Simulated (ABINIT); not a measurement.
## PbI2 (P-3m1): changed settings of a GW run in ABINIT

Aim: change inputs of a GW run on PbI2 (P-3m1) and see what moves.

Calculated with ABINIT 10.8.3; PBE and many-body steps on it, plane waves.

Report form: the programs' logs are mostly left out.

## (1) Set-up

The structure is trigonal, space group P-3m1 (No. 164). The conventional cell has a = 4.555 Å, b = 4.555 Å, c = 6.977 Å, α = 90.00°, β = 90.00°, γ = 120.00°. Nearest to Pb lie 6 I at 3.21 Å. Nearest to I lie 3 Pb at 3.21 Å. Farther neighbours and most contacts between anions are not listed.

The cell and positions come from the Crystallography Open Database and are kept as given unless a step says otherwise. Spin-orbit coupling is left out unless a step names it.

## (2) Screening, 3×3×2 mesh, 168 bands, screening to 122.5 eV

This step: ABINIT 10.8.3; RPA screening on PBE, plane waves, norm-conserving pseudopotentials.

The RPA dielectric matrix is built and inverted for each q.

Input file run.abi:

```
acell 3*1.0 Angstrom
rprim 
  4.554999999978 0.000000000005 0.000000000000
  -2.277499999993 3.944745714217 0.000000000000
  0.000000000000 0.000000000000 6.977000000000
ntypat 2
znucl 82 53
natom 3
typat 1 2 2
xred 
  0.000000000000 0.000000000000 0.000000000000
  0.333333333333 0.666666666667 0.265000000000
  0.666666666667 0.333333333333 0.735000000000
pp_dirpath "pseudos"
pseudos "Pb.upf, I.upf"
ecut 34
ngkpt 3 3 2
nshiftk 1
shiftk 0 0 0
kptopt 1
chksymbreak 0
istwfk *1
occopt 1
irdwfk 1
optdriver 3
nband 168
ecuteps 4.5
inclvkb 2
awtr 1
symchi 1
indata_prefix "in"
outdata_prefix "out"
tmpdata_prefix "tmp"
```

Started as:

```
$ OMP_NUM_THREADS=1 mpirun -n 4 abinit run.abi > log
```

The job ended after 2.1 min (4 MPI ranks of Arm Neoverse V1, shared host; peak memory 1.6 GiB; 8 min of CPU time).

Numbers from this step:

* ε∞ with local fields, on this mesh, along the program's q direction: 6.087
* the same without local fields: 7.553
* plasma frequency: 28.14 eV
* plane waves in the screening matrix: 391

Local fields lower ε∞ by 19 %. On a Γ-centred mesh this coarse the value itself is usually too large, while a short band sum pulls it down.

## (3) Base

The self-energy is evaluated for the states that the input lists, and the levels follow from it, in one-shot runs by the linearised quasiparticle equation.

This step: G0W0 on PBE, plane waves, norm-conserving pseudopotentials.

Changes to run.abi since step 2:

```diff
@@ -24,8 +24,17 @@
 irdwfk 1
-optdriver 3
+optdriver 4
 nband 168
+gwcalctyp 0
+ecutsigx 34
+symsigma 1
+nkptgw 2
+kptgw 
+  0.0000000000 0.0000000000 0.5000000000
+  0.0000000000 0.0000000000 0.0000000000
+bdgw 
+  34 39
+  34 39
 ecuteps 4.5
-inclvkb 2
-awtr 1
-symchi 1
+irdscr 1
+ppmodel 1
 indata_prefix "in"
```

Elapsed: 30 s, on 4 MPI ranks; peak memory 1.2 GiB; 1.9 min of CPU time.

This step gave:

```
G0W0 gap on the points computed              : 3.023 eV
starting gap on the mesh                     : 2.234 eV
k of the valence top                         : 0, 0, 0.5
k of the conduction bottom                   : 0, 0, 0.5
Z at the valence top                         : 0.805
Z at the conduction bottom                   : 0.826
least direct G0W0 gap on the computed points : 3.023 eV
```

The gap on the mesh goes from 2.23 eV to 3.02 eV, a correction of +0.79 eV.

## (4) Coulomb singularity

Changes to run.abi since step 3:

```diff
@@ -39,2 +39,3 @@
 ppmodel 1
+gw_icutcoul 3
 indata_prefix "in"
```

Wall time 29 s (4 MPI ranks); peak memory 1.2 GiB; 1.9 min of CPU time.

This step gave:

| Quantity | Value |
| --- | --- |
| G0W0 gap on the points computed | 2.995 eV |
| starting gap on the mesh | 2.234 eV |
| k of the valence top | 0, 0, 0.5 |
| k of the conduction bottom | 0, 0, 0.5 |
| Z at the valence top | 0.809 |
| Z at the conduction bottom | 0.83 |
| least direct G0W0 gap on the computed points | 2.995 eV |

Against G0W0 in ABINIT (3×3×2 mesh, 168 bands, screening to 122.5 eV, Godby-Needs plasmon pole), the gap moves by −0.028 eV.

## (5) The runs together

Times are wall times on 4 MPI ranks of Arm Neoverse V1, shared host. The host was busy with other work, so they are no guide to cost. A run's time includes the screening step that it read.

```csv
run,mesh,bands,screening cutoff (eV),DFT gap (eV),gap on the mesh (eV),direct (eV),ε∞ used,time
base,3×3×2,168,122.5,2.234,3.023,3.023,6.09,2.6 min
Coulomb singularity,3×3×2,168,122.5,2.234,2.995,2.995,6.09,2.5 min
```

## (6) What came out

```json
{
 "base": "3.023 eV",
 "Coulomb singularity": "2.995 eV",
 "known limits": "not at the basis limit; no spin-orbit coupling; coarse k mesh"
}
```

**Reading.** Coulomb singularity: −0.028 eV against base (keys changed: gw_icutcoul). Bands and cutoff are finite, so the gap is not at the basis limit. The miss can reach some tenths of an eV and take either sign; the mesh is an error of its own. In the G0W0 runs levels were corrected at 2 k points alone, so a gap called «on the mesh» is the least over those, and an edge elsewhere would be missed. The 3×3×2 mesh is coarse for this cell, which bears on the long-range parts of exchange and screening. Where an edge is built on 6p states of lead, bismuth or thallium, scalar-relativistic gaps usually stand too wide, by a few tenths to over one eV. The many-body steps are scalar-relativistic: spin-orbit coupling is not in them.

[Paths, hosts, dates, memory and timing lines, banners, echoed tables and standing remarks are left out of the program output.]

[Logs are printed without paths, hosts, clocks, repeated set-up lines and the standing remarks that a program may print on its own settings, such as how far it seeks lower states.]

[Runs of the session that timed out or met a known fault of the program may be left out.]

[Hosts, paths, dates, database ids (printed as entryN), source tags and the programs' standing remarks are cut or masked in the printed files.]

[G0W0 gaps are taken among the corrected bands and points alone; a level outside them can change the order at an edge.]

[Where the unnamed code stands beside ABINIT at settings called matched, ABINIT's density can come from a denser mesh and the files from another edition; pairs whose starting gaps differed by over 0.03 eV were left out, so agreement reads better than it is.]
